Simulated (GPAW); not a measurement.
Planning a run of GPAW 26.7.0 on P2Ru (Pnnm). The input:

```python
import json
import numpy as np
from gpaw.mpi import world
from gpaw.response.g0w0 import G0W0

gw = G0W0('full.gpw',
    filename='gw',
    kpts=[0, 1, 5, 11],
    bands=(24, 28),
    ecut=65,
    nbands=102,
    integrate_gamma='WS',
    frequencies={'type': 'nonlinear', 'domega0': 0.025, 'omega2': 30.0},
    eta=0.3,
    nblocksmax=True)
gw.calculate()
res = {mode: {k: v for k, v in r.items() if k != 'sigma_eskwn'}
       for mode, r in gw.all_results.items()}

if world.rank == 0:
    with open('result.json', 'w') as f:
        json.dump(res, f, default=lambda x: x.tolist())
```

```sh
mpirun -n 8 gpaw python run.py
```

The stored states that it reads are on a 4×4×6 mesh. It takes space group Pnnm (No. 58, orthorhombic). Conventional cell: a = 5.117 Å, b = 5.891 Å, c = 2.871 Å, α = 90.00°, β = 90.00°, γ = 90.00°. Nearest to P lie 1 P at 2.23 Å and 3 Ru at 2.35 to 2.37 Å. Ru has 6 P at 2.35 to 2.37 Å nearest. Farther neighbours are not listed.

Estimate wall time and host memory on 8 MPI ranks of Arm Neoverse V2, shared host.

It took 12 min; on shared hardware allow 6.1 min to 24 min. Peak host memory was 4.9 GiB.

The screening grows as filled bands × empty bands × pairs of k points, times the square of the screening basis for the matrix.

[Paths, hosts, dates, memory and timing lines, banners, echoed tables and standing remarks are left out of the program output.]

[Logs are printed without paths, hosts, clocks, repeated set-up lines and the standing remarks that a program may print on its own settings, such as how far it seeks lower states.]

[Runs of the session that timed out or met a known fault of the program may be left out.]

[Hosts, paths, dates, database ids (printed as entryN), source tags and the programs' standing remarks are cut or masked in the printed files.]
